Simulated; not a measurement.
**Angle-resolved view of bilayer Lu2CCl2**

How far below the vacuum do the levels of bilayer Lu2CCl2 lie, and where along the normal do they sit?

Calculated with an electronic-structure code; DFT, PBEsol, plane-wave PAW, default files, scalar-relativistic, in the first sound run; inputs show where later runs differ.

## 1. The starting structure

Symmetry: R-3m, No. 166, trigonal system. Conventional cell: a = 3.587 Å, b = 3.587 Å, c = 27.458 Å, α = 90.00°, β = 90.00°, γ = 120.00°. Nearest to Lu lie 3 C at 2.44 Å and 3 Cl at 2.69 Å. Nearest to Cl lie 3 Lu at 2.69 Å. C has 6 Lu at 2.44 Å nearest. Farther neighbours and most contacts between anions are not listed.

## 2. The crystal that the slab is cut from

The crystal itself, as given and without relaxation, is the reference for what the surface changes.

Input file input.yaml:

```yaml
crystal:
  lattice:
    - [1.7934110645, 1.0354263608, 9.1525990727]
    - [-1.7934110645, 1.0354263608, 9.1525990727]
    - [0.0, -2.0708527217, 9.1525990727]
  atoms:
    - { symbol: Lu, position: [0.88025411, 0.88025411, 0.88025411] }
    - { symbol: Lu, position: [0.11974589, 0.11974589, 0.11974589] }
    - { symbol: Cl, position: [0.27620644, 0.27620644, 0.27620644] }
    - { symbol: Cl, position: [0.72379356, 0.72379356, 0.72379356] }
    - { symbol: C, position: [0.5, 0.5, 0.5] }
kpoints:
  mp_grid: { grid: [8, 8, 8] }
scf:
  occupations: { method: fermi_dirac, width: 0.02 }
  n_extra_bands: 4
hamiltonian:
  xc: pbesol
  pseudopotentials: { kind: paw }
output:
  forces: true
  stress: true
```

The run is started by

```bash
> dft run input.yaml --threads 4 --pin off --max-ram 14336MiB --backend cpu --events-out ev --progress --plain --runs-dir out
```

Numbers of over 12 decimals in the logs are rounded to 6 here.

The log of the run:

```text
basis.fft_grid_basis auto: the FFT boxes are laid along the combinations [[1, 0, -1], [0, 1, -1], [0, 0, 1]] of the cell's own vectors, 3.587, 3.587 and 9.384 Å long. The dense box has 24×24×64 points. Along the cell's own vectors, as sized, it would have 64×64×64, 7.11 times as many. Of the 12 symmetry operations that the crystal satisfies within crystal.symmetry.tolerance (time reversal apart; of a slab, those that [...]
scf.n_extra_bands = 4 over 34 filled bands (N_el = 68.0): the run solves 38 bands
Engine: dft, aarch64-unknown-linux-gnu
Pseudopotentials: kind: paw
Pseudopotential: Lu, paw, valence charge 25, recommended cutoff 420 eV (normal), Lu.paw
Pseudopotential: Cl, paw, valence charge 7, recommended cutoff 420 eV (normal), Cl.paw
Pseudopotential: C, paw, valence charge 4, recommended cutoff 420 eV (normal), C.paw
Functional definition: PBEsol
  exchange = pbesol_x
  correlation = pbesol_c
Crystal: 5 atoms, lattice volume = 101.975 Å³
Basis set: ecut = 420 eV, 1957 PW (Γ), FFT grids on a1−a3, a2−a3, a3, exchange–correlation on 48×48×128 points (8 copies of the dense FFT grid, shifted against one another)
Bands: 38, of which v1, the nominal top of the filled ones, is band 34 counted from 1 (33 counted from 0)
Symmetry: 12 space group operations
Space group: R-3m (ITA 166), of the structure as read, at distance tolerance 4.7e-5 Å
k-points: 65 of 512
Non-local potential: Lu, projectors of the file, l = 0: 3, l = 1: 2, l = 2: 2, l = 3: 3
Non-local potential: Cl, projectors of the file, l = 0: 2, l = 1: 2, l = 2: 2
Non-local potential: C, projectors of the file, l = 0: 2, l = 1: 2, l = 2: 1
PAW form: soft (Blöchl's): semilocal exchange-correlation on the pseudo side does not see the compensation charge
PAW frozen core: Lu, regenerated for the run's functional, and the local potential with it (the file was generated under x = pbe(κ = 0.804, μ = 0.219515), c = pbe(β = 0.066725))
PAW frozen core: Cl, regenerated for the run's functional, and the local potential with it (the file was generated under x = pbe(κ = 0.804, μ = 0.219515), c = pbe(β = 0.066725))
PAW frozen core: C, regenerated for the run's functional, and the local potential with it (the file was generated under x = pbe(κ = 0.804, μ = 0.219515), c = pbe(β = 0.066725))
PAW one-centre angular grid: Lu, 590 points (default); XC on 64 Gauss nodes
PAW one-centre angular grid: Cl, 110 points (default); XC on 64 Gauss nodes
PAW one-centre angular grid: C, 110 points (default); XC on 64 Gauss nodes
Initial density: superposition of atomic densities (neutral atoms: chi_scale 0, normalization atom), corrected by the library's trained network
Initial wavefunctions: pseudopotential atomic-orbital guess
Functional: x = pbesol(κ = 0.804, μ = 0.123457), c = pbesol(β = 0.046)
SCF iter   1: F=—  HF=-31599.153017 eV  |F-HF|=—  |Δ(HF+E_count)|=         —  Δρ=5.89e-3  dr2=5.87e-2  ethr=1.77e-3  ⟨swp⟩=8.7  Hψ=12238  notcnv=0
preconditioner: auto → Resta (q_TF=auto, 2.550 Å⁻¹)  ε∞=6.8  [insulator: Δε(μ)=0.765 eV  Ē_g=12.266 eV  σ=0.020 eV  W_gap=1.00  n_scr=30 (ndim 8)  ℏωp=29.4 eV  f_vac=0.125  D(μ)=0.00/eV (n_scr^D=0)  ε∞_Penn≈6.8]
SCF iter   2: F=—  HF=-31599.135466 eV  |F-HF|=—  |Δ(HF+E_count)|=   1.76e-2  Δρ=2.22e-3  dr2=9.47e-3  ethr=8.63e-5  ⟨swp⟩=4.1  Hψ=6062  notcnv=0
SCF iter   3: F=—  HF=-31599.134334 eV  |F-HF|=—  |Δ(HF+E_count)|=   1.13e-3  Δρ=7.54e-4  dr2=3.97e-4  ethr=1.39e-5  ⟨swp⟩=4.1  Hψ=4673  notcnv=0  defer=1
SCF iter   4: F=—  HF=-31599.134439 eV  |F-HF|=—  |Δ(HF+E_count)|=   1.05e-4  Δρ=2.76e-4  dr2=9.64e-5  ethr=5.84e-7  ⟨swp⟩=2.7  Hψ=5634  notcnv=0
SCF iter   5: F=—  HF=-31599.134487 eV  |F-HF|=—  |Δ(HF+E_count)|=   4.84e-5  Δρ=2.00e-4  dr2=3.19e-5  ethr=1.42e-7  ⟨swp⟩=3.1  Hψ=5909  notcnv=0
SCF iter   6: F=—  HF=-31599.134460 eV  |F-HF|=—  |Δ(HF+E_count)|=   2.72e-5  Δρ=6.65e-5  dr2=3.57e-6  ethr=4.69e-8  ⟨swp⟩=3.0  Hψ=6430  notcnv=0
SCF iter   7: F=—  HF=-31599.134468 eV  |F-HF|=—  |Δ(HF+E_count)|=   8.15e-6  Δρ=1.63e-5  dr2=4.82e-7  ethr=5.25e-9  ⟨swp⟩=2.1  Hψ=4499  notcnv=0
SCF iter   8: F=-31599.134469 eV  HF=-31599.134469 eV  |F-HF|=9.26e-8  |Δ(HF+E_count)|=   7.72e-7  Δρ=5.42e-6  dr2=6.80e-8  ethr=1.47e-10  ⟨swp⟩=7.2  Hψ=15524  notcnv=0
SCF 1 converged in 8 iterations: F = -31599.134469 eV  dr2 = 6.80e-8
  greatest PAW one-centre occupation: 0.998 electrons in one spin orbital (limit 2), on the Lu atom at site 1 (counted from 0), in its partial waves of l = 0
SCF converged after 8 iterations
Free energy (F): -31599.134469 eV
Harris-Foulkes:  -31599.134469 eV  (|F-HF|=9.26e-8)
Internal energy: -31599.134469 eV  (E = F + TS)
E sigma→0 (E₀):  -31599.134469 eV
Fermi energy:    10.052802 eV
--- Per-component energies (eV) ---
  E_band       = -95.982251
  E_kinetic    = 1251.180827
  E_local      = -19371.162234  (includes V_loc(G=0)·N_el)
  E_nonlocal   = 1246.253701
  E_hartree    = 8449.998565
  E_xc         = -695.401301
  E_vxc        = -820.802996  (∫ρ·V_xc dr)
  E_paw        = -15888.547443  (= ΣΔE_a)
  E_vpaw       = 698.522457  (= ΣTr[D̂ρ^β])
  E_aug_tail   = 0.000248  (compensation charges beyond the density's cutoff)
  E_ewald      = -6594.019132
  E_core_change = 2.562300  (= ΣΔE_core)
  E_smearing   = -0.000000  (= −TS)
  E_closure    = -0.000000  (closes the sum)
  Σ components = -31599.134469   (vs F -31599.134469, Δ=0.00e0)
--- Forces (eV/Å), atoms counted from 1 ---
  atom   1  Lu     0.00000000     0.00000000    -0.03249509
  atom   2  Lu    -0.00000000    -0.00000000     0.03249509
  atom   3  Cl    -0.00000000     0.00000000    -0.15424881
  atom   4  Cl     0.00000000    -0.00000000     0.15424881
  atom   5  C     -0.00000000     0.00000000    -0.00000000
  max |Σ_I F_I| component: 2.78e-17 eV/Å
--- Stress (GPa, compression-positive) ---
       -1.863690       0.000000       0.000000
        0.000000      -1.863690      -0.000000
        0.000000      -0.000000      -1.076434
  P = ⅓ Tr σ = -1.6013 GPa (-16.013 kbar)
```

The job ended after 5.6 s (4 threads of Arm Neoverse V1, shared host; peak memory 0.53 GiB).

In the SCF lines HF is the Harris–Foulkes energy and dr2 the Hartree energy of the density residual, in eV; the loop may stop once dr2 is under the threshold and the program's other checks hold. Hψ counts applications of the Hamiltonian.

This step gave:

```
free energy         : -31599.1345 eV
Fermi energy        : 10.05 eV
gap by band count   : 0.8347 eV
symmetry operations : 12
pressure            : -1.601 GPa
```

Forces of up to 0.15 eV/Å remain, so this geometry is not at rest at this level. At -1.6 GPa the cell is away from the equilibrium volume of this level: left free, it would shrink.

## 3. Relaxation

System of this step: Lu2CCl2. The cell holds 10 atoms: 4 Cl, 4 Lu and 2 C. Its edges and angles: a = 3.587 Å, b = 3.587 Å, c = 30.168 Å, α = 90.0°, β = 90.0°, γ = 120.0°. It derives from Lu2CCl2. How the cell was made: sheets cut from a layered crystal; 2 sheets. Regions: L1, 1 atom (1 Cl); L2, 1 atom (1 Lu); L3, 1 atom (1 C); rest, 7 atoms (3 Lu, 3 Cl and 1 C). Vacuum lies along c.

The cut or typed positions aren't at rest, and spectra shift with geometry, so the relaxation comes first. A dispersion term is on, which sets the spacing of the sheets.

Input file input.yaml:

```yaml
crystal:
  lattice:
    - [3.586822129, 0.0, 0.0]
    - [-1.793411064, 3.106279083, 0.0]
    - [0.0, 0.0, 30.1680408397]
  atoms:
    - { symbol: Cl, position: [0.666666667, 0.333333333, 0.75139254] }
    - { symbol: Lu, position: [0.333333333, 0.666666667, 0.694399124] }
    - { symbol: C, position: [1.0, 1.0, 0.651693627] }
    - { symbol: Lu, position: [0.666666667, 0.333333333, 0.60898813] }
    - { symbol: Cl, position: [0.333333333, 0.666666667, 0.551994714] }
    - { symbol: Cl, position: [0.0, 0.0, 0.448005286] }
    - { symbol: Lu, position: [0.666666667, 0.333333333, 0.39101187] }
    - { symbol: C, position: [0.333333333, 0.666666667, 0.348306373] }
    - { symbol: Lu, position: [0.0, 0.0, 0.305600876] }
    - { symbol: Cl, position: [0.666666667, 0.333333333, 0.24860746] }
kpoints:
  mp_grid: { grid: [6, 6, 1] }
scf:
  occupations: { method: fermi_dirac, width: 0.02 }
  n_extra_bands: 10
hamiltonian:
  xc: pbesol
  pseudopotentials: { kind: paw }
  dispersion: d3bj
output:
  forces: true
  write_potential: true
  volumetric_format: []
relax:
  f_tol: 0.03
  max_steps: 45
```

The log of the run:

```text
[...]
Crystal: 10 atoms, lattice volume = 336.122 Å³
Basis set: ecut = 420 eV, 6467 PW (Γ), exchange–correlation on 48×48×432 points (8 copies of the dense FFT grid, shifted against one another)
Bands: 78, of which v1, the nominal top of the filled ones, is band 68 counted from 1 (67 counted from 0)
Symmetry: 12 space group operations
[...]
k-points: 7 of 36
[...]
SCF iter   1: F=—  HF=-63200.569868 eV  |F-HF|=—  |Δ(HF+E_count)|=         —  Δρ=4.38e-3  dr2=1.07e-1  ethr=1.77e-3  ⟨swp⟩=9.1  Hψ=2816  notcnv=0
[...]
SCF iter   6: F=-63200.539599 eV  HF=-63200.539595 eV  |F-HF|=3.17e-6  |Δ(HF+E_count)|=   3.32e-5  Δρ=4.40e-5  dr2=6.39e-6  ethr=1.65e-8  ⟨swp⟩=17.4  Hψ=9030  notcnv=0
SCF 1 converged in 6 iterations: F = -63200.539599 eV  dr2 = 6.39e-6
[...]
relax step   1: F+E_penalty+E_count = -63200.53959863 eV  Δ(F+E_penalty+E_count) = +0.000e0 eV  max|allowed force component| = 1.740e-1 eV/Å  Δτ_max = 0.0000 Å  (6 SCF iters, dr2 threshold 2.25e-5 eV, accepted)
[...]
iter 1 solved again at ethr=2.40e-4 eV; its pass at ethr=3.10e-3 eV (dr2=3.26e-1 eV) is discarded
[...]
SCF iter   8: F=-63200.473365 eV  HF=-63200.473365 eV  |F-HF|=8.02e-7  |Δ(HF+E_count)|=   9.41e-7  Δρ=1.23e-5  dr2=4.54e-7  ethr=1.39e-9  ⟨swp⟩=14.3  Hψ=7297  notcnv=0
SCF 2 converged in 8 iterations: F = -63200.473365 eV  dr2 = 4.54e-7
[...]
relax step   2: F+E_penalty+E_count = -63200.47336459 eV  Δ(F+E_penalty+E_count) = +6.623e-2 eV  max|allowed force component| = 7.864e-1 eV/Å  Δτ_max = 0.1939 Å  (8 SCF iters, dr2 threshold 1.89e-6 eV, rejected (line search))
SCF iter   1: F=—  HF=-63200.581229 eV  |F-HF|=—  |Δ(HF+E_count)|=         —  Δρ=4.15e-3  dr2=7.37e-2  ethr=6.61e-4  ⟨swp⟩=6.9  Hψ=1366  notcnv=0  defer=32
[...]
SCF iter   9: F=-63200.564822 eV  HF=-63200.564822 eV  |F-HF|=2.78e-8  |Δ(HF+E_count)|=   3.54e-9  Δρ=4.15e-6  dr2=6.16e-8  ethr=7.35e-11  ⟨swp⟩=13.0  Hψ=6523  notcnv=0
SCF 3 converged in 9 iterations: F = -63200.564822 eV  dr2 = 6.16e-8
relax step   3: F+E_penalty+E_count = -63200.56482174 eV  Δ(F+E_penalty+E_count) = -2.522e-2 eV  max|allowed force component| = 4.092e-2 eV/Å  Δτ_max = 0.0931 Å  (9 SCF iters, accepted)
[...]
relax step   4: F+E_penalty+E_count = -63200.57867831 eV  Δ(F+E_penalty+E_count) = -1.386e-2 eV  max|allowed force component| = 3.577e-2 eV/Å  Δτ_max = 0.0984 Å  (10 SCF iters, accepted)
[...]
relax step   5: F+E_penalty+E_count = -63200.58039073 eV  Δ(F+E_penalty+E_count) = -1.712e-3 eV  max|allowed force component| = 4.351e-2 eV/Å  Δτ_max = 0.1079 Å  (10 SCF iters, accepted)
[...]
relax step   6: F+E_penalty+E_count = -63200.58203092 eV  Δ(F+E_penalty+E_count) = -1.640e-3 eV  max|allowed force component| = 4.428e-3 eV/Å  Δτ_max = 0.0268 Å  (7 SCF iters, dr2 threshold 1.45e-6 eV, accepted)
[...]
SCF iter   3: F=-63200.582031 eV  HF=-63200.582031 eV  |F-HF|=2.01e-8  |Δ(HF+E_count)|=   8.57e-8  Δρ=2.98e-6  dr2=3.14e-8  ethr=7.35e-11  ⟨swp⟩=12.6  Hψ=6424  notcnv=0
SCF 7 converged in 3 iterations: F = -63200.582031 eV  dr2 = 3.14e-8
relax step   7: F+E_penalty+E_count = -63200.58203139 eV  Δ(F+E_penalty+E_count) = -4.665e-7 eV  max|allowed force component| = 4.393e-3 eV/Å  Δτ_max = 0.0000 Å  (3 SCF iters, accepted)
NSCF: frozen V_eff on 7 k-points
the band table was solved once a step of the walk had ended and its energy, with any forces and stress, was formed, with the checks that follow a solve (2886 applications of the Hamiltonian). They found nothing against the state; the energy, forces and stress were not computed again (output.eigenvalues in the input reference)
WARN: The output density's exchange-correlation potential varies sharply where the density is thin. Do not read a vacuum level from v_tot or v_xc, or from such a field of the output density. On a cell that repeats whose density bears no net charge and no dipole along the vacuum's axis use v_es (v_loc + v_h of the components); under efield.dipole_correction with no amplitude use v_es + v_field, which holds any externa [...]
SCF converged after 3 iterations
Free energy (F): -63200.582031 eV
[...]
Internal energy: -63200.582031 eV  (E = F + TS)
E sigma→0 (E₀):  -63200.582031 eV
Fermi energy:    4.040392 eV
[...]
--- Forces (eV/Å), atoms counted from 1 ---
  atom   1  Cl    -0.00000000    -0.00000000     0.00283314
  atom   2  Lu    -0.00000000     0.00000000     0.00261317
  atom   3  C      0.00000000     0.00000000     0.00048625
  atom   4  Lu     0.00000000    -0.00000000     0.00439335
  atom   5  Cl     0.00000000     0.00000000     0.00398688
  atom   6  Cl     0.00000000    -0.00000000    -0.00398688
  atom   7  Lu     0.00000000     0.00000000    -0.00439335
  atom   8  C      0.00000000     0.00000000    -0.00048625
  atom   9  Lu     0.00000000     0.00000000    -0.00261317
  atom  10  Cl     0.00000000    -0.00000000    -0.00283314
  max |Σ_I F_I| component: 9.40e-18 eV/Å
--- Band table (eV; the first three rows and the last of 7) ---
  k-point 0: bands = [... 64 lower, 3.5970, 3.5970, 3.6190, 3.6190, 6.7670, 6.7670, 6.7802, 6.7802, ... 6 higher]
  k-point 1: bands = [... 64 lower, 2.9084, 3.0111, 3.4786, 3.4988, 5.9292, 5.9460, 7.3584, 7.3642, ... 6 higher]
  k-point 2: bands = [... 64 lower, 2.8620, 2.9164, 3.4441, 3.4571, 4.8893, 4.8938, 7.8444, 8.0202, ... 6 higher]
  k-point 6: bands = [... 64 lower, 2.1859, 2.2124, 3.2151, 3.2151, 7.2439, 7.2439, 7.5252, 7.5653, ... 6 higher]
--- Relaxed structure (7 steps of the walk, 6 accepted, 0 SCFs on fresh bases) ---
  F+E_penalty+E_count = -63200.58203139 eV   max|allowed force component| = 4.393e-3 eV/Å
  atoms:
    - { symbol: Cl, position: [0.666667, 0.333333, 0.742306] }
    - { symbol: Lu, position: [0.333333, 0.666667, 0.686125] }
    - { symbol: C, position: [1.0, 1.000000, 0.643935] }
    - { symbol: Lu, position: [0.666667, 0.333333, 0.601758] }
    - { symbol: Cl, position: [0.333333, 0.666667, 0.545999] }
    - { symbol: Cl, position: [9.806970062143121e-18, 3.515706245120235e-17, 0.454001] }
    - { symbol: Lu, position: [0.666667, 0.333333, 0.398242] }
    - { symbol: C, position: [0.333333, 0.666667, 0.356065] }
    - { symbol: Lu, position: [9.806970062143121e-18, 3.515706245120235e-17, 0.313875] }
    - { symbol: Cl, position: [0.666667, 0.333333, 0.257694] }
```

Wall time 30 s (4 threads); peak memory 0.95 GiB.

Relaxation path:

```tsv
step	energy less that of the first step (eV)	largest force component (eV/Å)
1	0.0000	0.1740
2	0.0662	0.7864
3	-0.0252	0.0409
4	-0.0391	0.0358
5	-0.0408	0.0435
6	-0.0424	0.0044
7	-0.0424	0.0044
```

Relaxation step 2 was tried and not accepted.

Forces are held to the 12 operations that the run works with; a distortion that breaks them can't arise in this run.

The atoms that moved most (Å):

```tsv
atom	dx	dy	dz	length
Cl10	0.000	0.000	0.274	0.274
Cl1	0.000	0.000	-0.274	0.274
Lu9	0.000	0.000	0.250	0.250
Lu2	0.000	0.000	-0.250	0.250
C8	0.000	0.000	0.234	0.234
C3	0.000	0.000	-0.234	0.234
Lu4	0.000	0.000	-0.218	0.218
Lu7	0.000	0.000	0.218	0.218
```

A gap read on the k-mesh alone can miss the band edges.

Numbers from this step:

```yaml
free_energy: -63200.5820 eV
fermi_energy: 4.040 eV
gap_on_the_k_mesh: 0.8581 eV
ionisation_potential_upper_face: 5.651 eV
upper_vacuum_level_less_the_lowest_empty_level_kohn_sham_affinity: 4.792 eV
ionisation_potential_lower_face: 5.651 eV
```

The relaxation ends 4.2 meV an atom lower, with a largest force component of 0.0044 eV/Å.

[end of part 1 of 4]

[Logs are printed without paths, hosts, clocks, repeated set-up lines and the standing remarks that a program may print on its own settings, such as how far it seeks lower states.]

[Hosts, paths, dates, database ids (printed as entryN), source tags and the programs' standing remarks are cut or masked in the printed files.]

[Maps of the electrostatic potential energy from the program leave out the sawtooth potential of an applied field or a dipole correction, so their vacuum need not be flat; work functions include it.]
